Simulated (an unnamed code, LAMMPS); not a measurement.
**What do other settings change for rapidly quenched Mg69Si31 (at. %) (114 atoms)?**

Density of this cell: 1.92 g/cm³. The cell holds 114 atoms: 79 Mg and 35 Si. Its edges and angles: a = 13.597 Å, b = 13.597 Å, c = 13.597 Å, α = 90.0°, β = 90.0°, γ = 90.0°. 114 atoms (79 Mg, 35 Si) placed at random at 1.8 g/cm³, melted at 2000 K for 10 ps at fixed volume with the MEAM Al-Si-Mg-Cu-Fe potential (Jelinek et al., Phys. Rev. B 85, 245102 (2012)). Quenched from 2000 K to 300 K at 6 K/ps and zero pressure, held 5 ps.

Geometry: as built.

Reference run: Kohn-Sham DFT, PBE, PAW (set soft_2), plane waves (unnamed code), cutoff 420 eV, Γ point, gaussian smearing of 0.025 eV.

| Property | Result |
| --- | --- |
| r.m.s. force component | 0.3563 eV/Å |
| pressure | -1.705 GPa |
| spacing of highest filled and lowest empty level | 0.0198 eV |
| SCF cycles | 9 |
| time | 2.4 min on 4 threads of Arm Neoverse N1, shared host |

**Question.** The same geometry is run again with each of these changes. How far do the results move, and how long does each run take?
- accuracy high
- cutoff 500 eV
- dispersion D3(BJ)
- cutoff 300 eV

Differences are against the plane-wave reference (Kohn-Sham DFT, PBE, PAW (set soft_2), plane waves), whose r.m.s. force component is 0.356 eV/Å. Energies are set beside the reference only for runs with its functional, potentials and electron count. The program adds a Pulay correction for the finite basis to its stress, so pressure follows the cutoff otherwise than in a code without one. Times are for 4 threads of Arm Neoverse N1, shared host. The reference's time includes ELF and grids, which some other runs skip.

```tsv
run	Δ force, r.m.s. (meV/Å)	share of r.m.s. force (%)	Δ energy (meV/atom)	Δ pressure (GPa)	cycles	time	host memory (GiB)
reference	-	-	-	-	9	2.4 min	3.6
accuracy high	0.005	0.0014	0	0	11	2.5 min	3.8
cutoff 500 eV	0.036	0.0102	-0.162	-0.0012	9	2.6 min	4.5
dispersion D3(BJ)	5.14	1.44	-	-2.13	9	2.2 min	3.6
cutoff 300 eV	1.67	0.467	18.7	0.0228	9	87 s	2.3
```

The change to dispersion D3(BJ) moves the forces by 5.1 meV/Å r.m.s. (1.4 %). Among numerical settings the force difference runs from 0.005 meV/Å (accuracy high) to 1.7 meV/Å (cutoff 300 eV). 

[Logs are printed without paths, hosts, clocks, repeated set-up lines and the standing remarks that a program may print on its own settings, such as how far it seeks lower states.]

[Hosts, paths, dates, database ids (printed as entryN), source tags and the programs' standing remarks are cut or masked in the printed files.]
